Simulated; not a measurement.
```json
{"subject": "AgI (F-43m): from the cell to its phonons", "lattice_ang": [[0.0, 3.1715, 3.1715], [3.1715, 0.0, 3.1715], [3.1715, 3.1715, 0.0]], "atoms": [["Ag", 0.0, 0.0, 0.0], ["I", 0.25, 0.25, 0.25]], "method": "DFT LDA, scalar-relativistic, plane waves, norm-conserving pseudopotentials", "program": "unnamed code", "settings_of_one_run": "cutoff 1170.09 eV, 12×12×12 k-mesh, fixed occupations, PAW set nc", "cost": "7 runs, 5.7 min in all on 4 threads of AMD EPYC 9R45 (Zen 5), shared host (the runs of this entry)", "notes": "The database entry behind the starting cell differs from later determinations by our own check (about 0.3 % short). Spin-orbit coupling is left out, which can matter for the heavy elements here. With the macroscopic field of the longitudinal modes the top of the zone-centre spectrum lies at 130 cm⁻¹, against 117 cm⁻¹ without it. Averaged over orientations, the strongest Raman line at 532 nm and 300 K is at 117 cm⁻¹, among the modes without the field; their longitudinal partners can be Raman active too. The tensors are the static, non-resonant ones, while 532 nm light (2.33 eV) lies above the computed gap. These are harmonic frequencies at zero temperature: anharmonic shifts, linewidths and thermal expansion are left out.", "results": {"space_group_after_relaxation_within_0p01_a": "F-43m", "volume_per_atom": "31.9 Å³", "gap_on_the_k_mesh": "1.05 eV", "highest_optical_mode_at_the_zone_centre_no_lo_to_term": "117 cm⁻¹", "top_of_the_zone_centre_spectrum_with_the_field": "130 cm⁻¹", "lowest_optical_zone_centre_mode": "117 cm⁻¹", "mean_high_frequency_dielectric_constant": "5.94", "mean_static_dielectric_constant": "7.27", "largest_born_charge_third_of_the_trace": "1.18 e", "imaginary_modes_at_gamma_the_only_wavevector_solved": "none"}}
```

[Logs are printed without paths, hosts, clocks, repeated set-up lines and the standing remarks that a program may print on its own settings, such as how far it seeks lower states.]

[Hosts, paths, dates, database ids (printed as entryN), source tags and the programs' standing remarks are cut or masked in the printed files.]
